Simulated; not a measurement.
# Quasiparticle gap of BAs (F-43m)

How far does one-shot GW move the PBE gap of BAs (F-43m)?

Method: PBE, then G0W0 on it, plane waves, PAW.

**The experiments to reproduce.**

- Gap 1.82 eV: indirect optical gap from absorption edge; UV-visible absorption; 300 K; bulk crystal (single crystal grown by chemical vapor transport) (“Basic Physical Properties of Cubic Boron Arsenide”, 2019, arxiv:1911.11281).

- Gap 4.12 eV: direct gap from square of absorption coefficient, average of two samples; spectroscopic ellipsometry; 300 K; bulk crystal (CVT-grown opaque bulk crystals) (“Optical properties of cubic boron arsenide”, 2019, arxiv:1911.04914).

- Gap 2.02 eV: indirect gap from square root of absorption coefficient, average of three samples; transmission and reflection spectroscopy; 300 K; bulk crystal (CVT-grown platelets about 10 um thick) (“Optical properties of cubic boron arsenide”, 2019, arxiv:1911.04914).

### Step 1. Starting point

Symmetry: F-43m, No. 216, cubic system. Conventional cell: a = 4.777 Å, b = 4.777 Å, c = 4.777 Å, α = 90.00°, β = 90.00°, γ = 90.00°. Nearest to B lie 4 As at 2.07 Å. Nearest to As lie 4 B at 2.07 Å. Farther neighbours are not listed.

The cell and positions come from the Crystallography Open Database and are kept as given unless a step says otherwise. The default PAW set here is soft_2. Its files were made with PBE.

### Step 2. The PBE band structure

Levels along a band path and on the mesh show where this functional puts the band edges.

This step: DFT, PBE, plane waves, PAW.

input.yaml

```yaml
crystal:
  lattice:
    - [0.0, 2.3885, 2.3885]
    - [2.3885, 0.0, 2.3885]
    - [2.3885, 2.3885, 0.0]
  atoms:
    - { symbol: B, position: [0.0, 0.0, 0.0] }
    - { symbol: As, position: [0.25, 0.25, 0.25] }
kpoints:
  mp_grid: { grid: [8, 8, 8] }
  band_path:
    path:
      - [[0.0, 0.0, 0.0], [-0.5, -0.5, 0.0], [-0.375, -0.375, 0.25]]
      - [[-0.375, 0.0, 0.375], [0.0, 0.0, 0.0], [0.0, 0.0, 0.5], [-0.5, -0.25, 0.25], [-0.5, -0.5, 0.0]]
    npoints: 10
hamiltonian:
  xc: pbe
scf:
  occupations: { method: fermi_dirac, width: 0.02 }
  n_extra_bands: 4
output:
  eigenvalues: true
  write_density: true
  write_potential: true
  elf: true
  volumetric_format: npy
```

On the command line:

```
$ dft run input.yaml --threads 3 --pin off --max-ram 92160MiB --backend cuda --events-out ev --progress --plain --runs-dir out --devices 1 --max-vram 13GiB  # rebuilt from the run's record
```

Numbers of over 12 decimals in the logs are rounded to 6 here.

Log:

```text
scf.n_extra_bands = 4 over 9 filled bands (N_el = 18.0): the run solves 13 bands
GPUs: using 1 of 1 available (devices: 1).
Engine: dft, x86_64-unknown-linux-gnu
Pseudopotentials: kind: paw
Pseudopotential: B, paw, valence charge 3, recommended cutoff 420 eV (normal), B.paw
Pseudopotential: As, paw, valence charge 15, recommended cutoff 420 eV (normal), As.paw
Functional definition: PBE
  parameter kappa = 0.804
  parameter beta = 0.066725
  exchange = pbe_x(kappa = kappa, mu = beta*pi^2/3)
  correlation = pbe_c(beta = beta)
device memory: the entry about to start is reckoned to put 0.7 GiB on a device that reports 38.1 GiB free (of which the cap on the GPU budget leaves the run 13.0 GiB)
GPU FFT provider: cuFFT
GPU libraries: cuBLAS 13.8.2, cuFFT 12.4.0, cuSOLVER 12.3.4
Crystal: 2 atoms, lattice volume = 27.252 Å³
Basis set: ecut = 420 eV, 531 PW (Γ)
Bands: 13, of which v1, the nominal top of the filled ones, is band 9 counted from 1 (8 counted from 0)
Symmetry: 24 space group operations
Space group: F-43m (ITA 216), of the structure as read, at distance tolerance 3.0e-5 Å
k-points: 29 of 512 (time reversal used)
Non-local potential: B, projectors of the file, l = 0: 2, l = 1: 2, l = 2: 1
Non-local potential: As, projectors of the file, l = 0: 2, l = 1: 2, l = 2: 3, l = 3: 1
PAW form: soft (Blöchl's): semilocal exchange-correlation on the pseudo side does not see the compensation charge
PAW one-centre angular grid: B, 110 points (default); XC on 64 Gauss nodes
PAW one-centre angular grid: As, 590 points (default); XC on 64 Gauss nodes
Initial density: superposition of atomic densities (neutral atoms: chi_scale 0, normalization atom), corrected by the library's trained network
Initial wavefunctions: pseudopotential atomic-orbital guess
GPU buffer pool allocated for 13824 grid points (all kernels)
GPU transforms: local potential and band sums: pruned to the plane-wave sphere, on 24×24×24
Functional: x = pbe(κ = 0.804, μ = 0.219515), c = pbe(β = 0.066725)
SCF iter   1: F=—  HF=-5012.097802 eV  |F-HF|=—  |Δ(HF+E_count)|=         —  Δρ=7.60e-4  dr2=8.11e-5  ethr=1.77e-3  ⟨swp⟩=5.3  Hψ=2073  notcnv=0
preconditioner: auto → none  [insulator: Δε(μ)=1.198 eV  Ē_g=12.415 eV  σ=0.020 eV  W_gap=1.00  n_scr=8 (ndim 8)  ℏωp=20.1 eV  f_vac=0.001  D(μ)=0.00/eV (n_scr^D=0)  ε∞_Penn≈3.6]
SCF iter   2: F=—  HF=-5012.098044 eV  |F-HF|=—  |Δ(HF+E_count)|=   2.42e-4  Δρ=4.29e-4  dr2=2.31e-5  ethr=4.51e-7  ⟨swp⟩=2.9  Hψ=1003  notcnv=0
SCF iter   3: F=—  HF=-5012.098078 eV  |F-HF|=—  |Δ(HF+E_count)|=   3.46e-5  Δρ=2.12e-4  dr2=4.80e-6  ethr=1.28e-7  ⟨swp⟩=2.0  Hψ=633  notcnv=0
SCF iter   4: F=—  HF=-5012.098094 eV  |F-HF|=—  |Δ(HF+E_count)|=   1.63e-5  Δρ=3.32e-5  dr2=2.13e-7  ethr=2.67e-8  ⟨swp⟩=2.0  Hψ=493  notcnv=0
iter 5 did not close the SCF: its close was put off for the readings that it lacked (scf_convergence_deferred on its scf_iter line)
SCF iter   5: F=-5012.098094 eV  HF=-5012.098094 eV  |F-HF|=8.37e-9  |Δ(HF+E_count)|=   2.26e-7  Δρ=1.01e-5  dr2=1.93e-8  ethr=1.18e-9  ⟨swp⟩=2.0  Hψ=631  notcnv=0
SCF iter   6: F=-5012.098094 eV  HF=-5012.098094 eV  |F-HF|=1.03e-9  |Δ(HF+E_count)|=   1.39e-8  Δρ=4.47e-6  dr2=2.43e-9  ethr=1.07e-10  ⟨swp⟩=1.0  Hψ=972  notcnv=0
SCF 1 converged in 6 iterations: F = -5012.098094 eV  dr2 = 2.43e-9
  greatest PAW one-centre occupation: 0.999 electrons in one spin orbital (limit 2), on the As atom at site 1 (counted from 0), in its partial waves of l = 2
device memory: the entry about to start is reckoned to put 0.7 GiB on a device that reports 38.1 GiB free (of which the cap on the GPU budget leaves the run 13.0 GiB)
NSCF: frozen V_eff on 62 k-points, pencils in batches of 32, up to order 60
SCF converged after 6 iterations
Free energy (F): -5012.098094 eV
Harris-Foulkes:  -5012.098094 eV  (|F-HF|=1.03e-9)
Internal energy: -5012.098094 eV  (E = F + TS)
E sigma→0 (E₀):  -5012.098094 eV
Fermi energy:    11.718365 eV
--- Per-component energies (eV) ---
  E_band       = -210.269108
  E_kinetic    = 152.093860
  E_local      = -1693.940132  (includes V_loc(G=0)·N_el)
  E_nonlocal   = -657.796463
  E_hartree    = 940.051870
  E_xc         = -111.431745
  E_vxc        = -117.663761  (∫ρ·V_xc dr)
  E_paw        = -1915.300495  (= ΣΔE_a)
  E_vpaw       = 226.934933  (= ΣTr[D̂ρ^β])
  E_aug_tail   = 0.000007  (compensation charges beyond the density's cutoff)
  E_ewald      = -1725.774997
  E_smearing   = -0.000000  (= −TS)
  E_closure    = 0.000000  (closes the sum)
  Σ components = -5012.098094   (vs F -5012.098094, Δ=0.00e0)
--- Band table (eV; the first three rows and the last of 29) ---
  k-point 0: bands = [... 5 lower, -4.2770, 11.1267, 11.1267, 11.1267, 14.4073, 14.4073, 14.4073, 15.8003]
  k-point 1: bands = [... 5 lower, -4.0209, 9.1629, 10.6890, 10.6890, 14.5218, 14.9846, 14.9846, 17.0810]
  k-point 2: bands = [... 5 lower, -3.2753, 6.1921, 9.9790, 9.9790, 14.1913, 15.7861, 15.7861, 19.0311]
  k-point 28: bands = [... 5 lower, 0.0640, 3.0745, 5.6456, 5.9402, 16.3925, 17.0683, 17.9428, 18.1741]
```

Elapsed: 2.1 s, on 1 × NVIDIA H100 80GB HBM3 (shared by 6 runs) with 3 threads of AMD EPYC 7R13 (Zen 3), shared host; peak memory 0.9 GiB; 2.3 s of CPU time.

Reading the cycles: dr2 is the Hartree energy of the density residual (eV), the measure of convergence; HF is the Harris–Foulkes estimate of the energy, which meets the free energy F at convergence.

This step gave:

```yaml
filled_bands: 9
gap: 1.184 eV
valence_top_at: Γ
conduction_bottom_at: k = (-0.400, -0.400, 0.000)
least_direct_gap: 3.281 eV
```

Over mesh and path the gap is 1.184 eV, from k = Γ to k = (-0.400, -0.400, 0.000). The least direct gap found is 3.281 eV, at k = Γ. On the 8×8×8 mesh alone the same run gives 1.197 eV, so that mesh misses an edge of PBE: 1.197 − 1.184 = +0.013 eV.

The electronic bands at the labelled points (eV, zero at the top of the highest nominally filled band):

```csv
point,band 6,band 7,band 8,band 9,band 10,band 11,band 12,band 13
Γ,-15.40,0.00,0.00,0.00,3.28,3.28,3.28,4.67
halfway,-14.06,-4.10,-2.70,-2.70,1.66,4.53,7.41,7.41
X,-11.22,-8.52,-4.08,-4.08,1.44,1.45,11.39,11.39
halfway,-11.19,-8.41,-4.90,-3.92,1.60,2.80,10.72,10.82
U,-11.26,-8.14,-5.94,-3.48,2.05,5.55,9.23,9.77
jump to K,-11.26,-8.14,-5.94,-3.48,2.05,5.55,9.23,9.77
halfway,-13.92,-5.13,-3.78,-1.13,3.98,4.91,5.79,7.00
Γ,-15.40,0.00,0.00,0.00,3.28,3.28,3.28,4.67
halfway,-14.40,-4.93,-1.15,-1.15,3.06,4.66,4.66,7.90
L,-12.53,-8.78,-1.82,-1.82,2.69,4.79,4.79,8.89
halfway,-11.96,-8.28,-4.55,-3.07,3.98,4.77,7.47,9.05
W,-11.06,-8.05,-5.48,-5.19,5.27,5.94,6.82,7.05
halfway,-11.14,-8.32,-4.81,-4.69,2.89,3.01,9.71,10.00
X,-11.22,-8.52,-4.08,-4.08,1.44,1.45,11.39,11.39
```

The electronic bands as a text plot (rows in eV, shown from -8.0 to 4.7 only):

```
    4.4 |+ +   +                 +++  ++   ++      +++ ++   +
    3.9 |       +       +      ++++++    ++          ++     +
    3.4 |++                  ++     ++++++++       ++        +
    2.8 |  +     +     +    +               +++++++
    2.3 |   +     ++      ++                                  +
    1.8 |    +++    + ++++                                     ++
    1.2 |       +++++++
    0.7 |
    0.2 |*                           ***
   -0.3 | *                       ****  ***
   -0.9 |  *                     *  *      *
   -1.4 |   *                  **   *    *  ***
   -1.9 |   ***              **   **           *****
   -2.5 |      *            *             *        ***
   -3.0 |    ** *          *     ***                * *
   -3.5 |        *       **                *           *
   -4.0 |      *  *******       **                   *  *      **
   -4.6 |                      *                      *       *
   -5.1 |       *      *     ** *           *          * *****
   -5.6 |               **  *                           ****
   -6.2 |        *        **   *             *
   -6.7 |                    **
   -7.2 |         **                          *
   -7.7 |                  **                  *
         Γ           X  U|K            Γ         L        W     X
```

ELF in the ac plane of a cell with a along [110], b along [-110] and c along [001] of the cube at fractional y = 0.000, with atoms of B and As within 0.2 Å of it. It is the smooth field of the valence electrons, not physical close to the nuclei.

Values, 7 rows by 16 columns, each cell a mean:
```
0.37 0.77 0.80 0.60 0.53 0.72 0.84 0.53 0.37 0.77 0.80 0.60 0.53 0.72 0.84 0.53
0.51 0.68 0.60 0.27 0.21 0.47 0.69 0.59 0.51 0.68 0.60 0.27 0.21 0.47 0.69 0.59
0.12 0.31 0.50 0.47 0.44 0.51 0.40 0.18 0.12 0.31 0.50 0.47 0.44 0.51 0.40 0.18
0.03 0.07 0.22 0.35 0.38 0.28 0.12 0.04 0.03 0.07 0.22 0.35 0.38 0.28 0.12 0.04
0.15 0.10 0.05 0.04 0.05 0.04 0.07 0.13 0.15 0.10 0.05 0.04 0.05 0.04 0.07 0.13
0.52 0.39 0.17 0.05 0.03 0.10 0.31 0.49 0.52 0.39 0.17 0.05 0.03 0.10 0.31 0.49
0.19 0.44 0.51 0.34 0.29 0.45 0.52 0.27 0.19 0.44 0.51 0.34 0.29 0.45 0.52 0.27
```
Columns run along a (6.8 Å), rows up along c (4.8 Å), edges of the conventional cell, whose origin can differ from the input's. Atoms in or near the plane, at fractional coordinates: B at (0.50, 0.00), B at (0.00, 0.00), As at (0.75, 0.75), As at (0.25, 0.75).

Electrostatic potential energy in the ac plane of a cell with a along [110], b along [-110] and c along [001] of the cube at fractional y = 0.000, with atoms of B and As within 0.2 Å of it. With pseudopotentials it is smooth inside the atoms' cores, unlike the true potential.

Values in eV, 7 rows by 16 columns, each cell a mean:
```
-25  -6   1  -1  -1   0   0 -20 -25  -6   1  -1  -1   0   0 -20
 10   6  -4  14  17   2   0   9  10   6  -4  14  17   2   0   9
 13  10  -1   0   3  -3   6  12  13  10  -1   0   3  -3   6  12
 13  13  12  10   9  11  12  13  13  13  12  10   9  11  12  13
 13  13  14  14  14  14  13  13  13  13  14  14  14  14  13  13
  7  10  13  14  14  13  11   8   7  10  13  14  14  13  11   8
-34 -11   9  12  12  11   0 -28 -34 -11   9  12  12  11   0 -28
```
Columns run along a (6.8 Å; values clipped at the 3rd and 97th percentile), rows up along c (4.8 Å), edges of the conventional cell, whose origin can differ from the input's. Atoms in or near the plane, at fractional coordinates: B at (0.50, 0.00), B at (0.00, 0.00), As at (0.75, 0.75), As at (0.25, 0.75).

### Step 3. One-shot GW

G0W0 replaces the xc potential by a self-energy built once from the orbitals of the start. Levels are corrected in the window of bands that the input names, at points of the mesh.

This step: G0W0 on PBE, plane waves, PAW.

input.yaml, the sections that differ from step 2:

```yaml
kpoints:
  mp_grid: { grid: [6, 6, 6] }
scf:
  occupations: { method: fixed }
gw:
  n_empty_bands: 175
  ecut_chi: 200.0
  qp_bands: [v2, c2]
  qp_kpoints: band_edges
  screening: { model: contour_deformation }
# crystal, hamiltonian: as in step 2
# output: removed
```

Log:

```text
GPUs: using 1 of 1 available (devices: 1).
[...]
GPU FFT provider: cuFFT
GPU libraries: cuBLAS 13.8.2, cuFFT 12.4.0, cuSOLVER 12.3.4
Crystal: 2 atoms, lattice volume = 27.252 Å³
Basis set: ecut = 420 eV, 531 PW (Γ)
Bands: 13, of which v1, the nominal top of the filled ones, is band 9 counted from 1 (8 counted from 0)
Symmetry: 24 space group operations
[...]
k-points: 16 of 216 (time reversal used)
[...]
GPU buffer pool allocated for 13824 grid points (all kernels)
[...]
SCF iter   1: F=—  HF=-5012.081499 eV  |F-HF|=—  |Δ(HF+E_count)|=         —  Δρ=8.68e-4  dr2=1.36e-4  ethr=1.77e-3  ⟨swp⟩=4.2  Hψ=1063  notcnv=0  defer=20
[...]
SCF iter   6: F=-5012.081585 eV  HF=-5012.081585 eV  |F-HF|=4.13e-10  |Δ(HF+E_count)|=   1.78e-8  Δρ=2.47e-6  dr2=1.29e-9  ethr=1.38e-10  ⟨swp⟩=3.1  Hψ=839  notcnv=0
SCF 1 converged in 6 iterations: F = -5012.081585 eV  dr2 = 1.29e-9
[...]
NSCF: frozen V_eff on 16 k-points, pencils in batches of 32, up to order 52
the band table was solved once the SCF had ended and its energy, with any forces and stress, was formed, with the checks that follow a solve (1149 applications of the Hamiltonian). They found nothing against the state; the energy, forces and stress were not computed again (output.eigenvalues in the input reference)
[...]
NSCF: frozen V_eff on 16 k-points
G₀W₀ screening: q 1/16
[... further progress lines ...]
[...]
SCF converged after 6 iterations
Free energy (F): -5012.081585 eV
[...]
Internal energy: -5012.081585 eV  (E = F + TS)
E sigma→0 (E₀):  -5012.081585 eV
Fermi energy:    11.131865 eV
[...]
--- Band table (eV; the first three rows and the last of 16) ---
  k-point 0: bands = [... 5 lower, -4.2734, 11.1319, 11.1319, 11.1319, 14.4103, 14.4103, 14.4103, 15.8058]
  k-point 1: bands = [... 5 lower, -3.8203, 8.1749, 10.4508, 10.4508, 14.4318, 15.2984, 15.2984, 17.7796]
  k-point 2: bands = [... 5 lower, -2.5541, 4.3959, 9.6171, 9.6171, 13.9926, 15.9691, 15.9691, 19.8275]
  k-point 15: bands = [... 5 lower, 0.0262, 2.9360, 5.9840, 6.1810, 14.9163, 15.1259, 19.8006, 20.0341]
--- G₀W₀: contour deformation, 7 samples at zero and on the imaginary axis and 1 off it, 216 q-points, 175 empty bands' worth ---
  eigenvalues of the whole cell's RPA ε∞ on this k-mesh (on a slab, of 1 + 4πα/V) = 10.5819, 10.5819, 10.5819; static W/v taken at q = 0 is 0.094501
  bands read: the sum over 184 bands ends inside a degenerate multiplet in 1 slot, whose members it reads at an even weight; the widest, k=12: bands 184 to 185 (counted from 1) at 1/2 each
  gw.qp_kpoints: band_edges: 7 of 16 stored k-points solved, in 1 pass; an edge of the gap read off the rows below is read off those points alone
    valence top: of the k-points left out ik 8 came nearest to being solved in a further pass, in band 9 (counted from 1, as in the quasiparticle table): it holds the edge there only if its correction is more favourable than any solved in that band by at least 0.890 eV; those differ by 0.168 eV
    conduction bottom: of the k-points left out ik 10 came nearest to being solved in a further pass, in band 10 (counted from 1, as in the quasiparticle table): it holds the edge there only if its correction is more favourable than any solved in that band by at least 0.492 eV; those differ by 0.253 eV
    ik  band        ε_KS         Σx   Σc(E_QP)       V_xc       Z   E_QP_lin       E_QP  E_QP is
     0     8     11.1319   -16.4505     0.7691   -15.0505  0.7936    10.4986    10.5010  root
     0     9     11.1319   -16.4505     0.7691   -15.0505  0.7936    10.4986    10.5010  root
     0    10     14.4103    -9.1505    -4.4554   -13.8090  0.7937    14.6138    14.6134  root
     0    11     14.4103    -9.1505    -4.4554   -13.8090  0.7937    14.6138    14.6134  root
     1     8     10.4508   -16.3794     0.9652   -14.7644  0.7912     9.7982     9.8011  root
     1     9     10.4508   -16.3794     0.9652   -14.7644  0.7912     9.7982     9.8011  root
     1    10     14.4318    -9.5952    -4.7085   -14.5206  0.7893    14.6492    14.6488  root
     1    11     15.2984    -9.0525    -4.7561   -14.0341  0.7864    15.5243    15.5238  root
     2     8      9.6171   -16.6288     1.3435   -14.5845  0.7865     8.9123     8.9163  root
     2     9      9.6171   -16.6288     1.3435   -14.5845  0.7865     8.9123     8.9163  root
     2    10     13.9926    -9.9107    -4.6706   -14.7657  0.7907    14.1772    14.1770  root
     2    11     15.9691    -8.2785    -5.0162   -13.5230  0.7831    16.1980    16.1974  root
     3     8      9.3116   -16.7561     1.4909   -14.5437  0.7846     8.5856     8.5902  root
     3     9      9.3116   -16.7561     1.4909   -14.5437  0.7846     8.5856     8.5902  root
     3    10     13.8206   -10.0479    -4.6440   -14.8660  0.7912    13.9950    13.9947  root
     3    11     15.9236    -7.9223    -4.9773   -13.1086  0.7860    16.1330    16.1325  root
     4     8      9.4219   -16.3046     1.3167   -14.2972  0.7862     8.7271     8.7311  root
     4     9      9.4219   -16.3046     1.3167   -14.2972  0.7862     8.7271     8.7311  root
     4    10     13.3812    -8.6201    -4.2413   -12.9954  0.7987    13.5153    13.5151  root
     4    11     16.7726    -8.6378    -5.6651   -14.5335  0.7641    17.0039    17.0032  root
     9     8      7.6777   -16.7027     2.0797   -13.8465  0.7714     6.8937     6.9011  root
     9     9      7.6777   -16.7027     2.0797   -13.8465  0.7714     6.8937     6.9011  root
     9    10     12.4124    -8.3082    -4.0554   -12.3954  0.8040    12.4442    12.4442  root
     9    11     14.2701    -7.1577    -4.6567   -11.8727  0.8001    14.3283    14.3283  root
    12     8      7.0555   -16.8511     2.3479   -13.7043  0.7648     6.2476     6.2567  root
    12     9      7.0555   -16.8511     2.3479   -13.7043  0.7648     6.2476     6.2567  root
    12    10     12.5682    -7.9415    -4.1283   -12.0336  0.8040    12.5321    12.5321  root
    12    11     12.5786    -7.6522    -4.2401   -11.9417  0.8083    12.6280    12.6280  root
```

It took 6.3 s on 1 × NVIDIA H100 80GB HBM3 (shared by 6 runs) with 3 threads; peak memory 1.1 GiB; 11 s of CPU time.

This step gave:

```yaml
bands_summed: 184
rpa_eps_infinity_on_this_mesh_eigenvalues: 10.58, 10.58, 10.58
plane_waves_in_the_screening_matrix: 169
q_points_in_the_mesh: 216
g0w0_gap_over_the_corrected_points: 1.943 eV
k_of_the_valence_top: 0, 0, 0
k_of_the_conduction_bottom: 0, 0.3333, 0.3333
starting_gap_on_the_mesh: 1.281 eV
z_at_the_valence_top: 0.7936
z_at_the_conduction_bottom: 0.8040
least_direct_g0w0_gap_over_the_corrected_points: 4.112 eV
```

Over 7 of 16 irreducible mesh points the G0W0 gap is 1.943 eV, from k = Γ to k = (0.000, 0.333, 0.333). The PBE gap of this run on the mesh is 1.281 eV. The two states that bound the G0W0 gap lie that far apart at the start, so the correction of the gap is 1.943 − 1.281 = +0.662 eV. The start of this run differs from the step before in mesh (8×8×8 and 6×6×6).

Labels follow the order of the start: v1 is the top filled band, c1 the lowest empty one; levels that stay degenerate share a row, the window can cut a multiplet, doubted levels are not marked in this list, bands outside the window were not corrected, and the list may be a part of the corrected levels. The levels before and after the correction (eV, zero at the valence-band top of each column):

```csv
,conduction bottom,valence top
Kohn-Sham,1.28,0.00
G0W0,1.94,0.00
```

```csv
,level,occupation,energy (eV)
Kohn-Sham,Γ v2-v1,2,0.000
Kohn-Sham,Γ c1-c2,0,3.278
Kohn-Sham,(0 0.333 0.333) v2-v1,2,-3.454
Kohn-Sham,(0 0.333 0.333) c1,0,1.281
Kohn-Sham,(0 0.333 0.333) c2,0,3.138
G0W0,Γ v2-v1,2,0.000
G0W0,Γ c1-c2,0,4.112
G0W0,(0 0.333 0.333) v2-v1,2,-3.600
G0W0,(0 0.333 0.333) c1,0,1.943
G0W0,(0 0.333 0.333) c2,0,3.827
```

The parts of the quasiparticle energy for the two states that bound the G0W0 gap, in eV on the run's own scale (QP = start + Σx + Σc − Vxc, with Σc at the quasiparticle energy):

```csv
edge,k,band,start,Σx,Σc,Vxc,Z,QP
valence top,Γ,8,11.132,−16.451,0.769,−15.050,0.794,10.501
conduction bottom,"(0.000, 0.333, 0.333)",10,12.412,−8.308,−4.055,−12.395,0.804,12.444
```

[end of part 1 of 2]

[Paths, hosts, dates, memory and timing lines, banners, echoed tables and standing remarks are left out of the program output.]

[Logs are printed without paths, hosts, clocks, repeated set-up lines and the standing remarks that a program may print on its own settings, such as how far it seeks lower states.]

[Runs of the session that timed out or met a known fault of the program may be left out.]

[Cells called generated may have been cut or substituted from an entry of the Crystallography Open Database or the Materials Project.]

[Hosts, paths, dates, database ids (printed as entryN), source tags and the programs' standing remarks are cut or masked in the printed files.]

[Where an RPA ε∞ is given, it is that of the G0W0 mesh and is not shown converged in it. Names of k-points follow the symmetry that the program found, which can be lower than the space group named. Band edges on a path are those of the sampled points; other points can move an edge, and change direct to indirect where valleys lie close.]

[Hybrid gaps are those of their k-mesh and are not shown converged in it.]
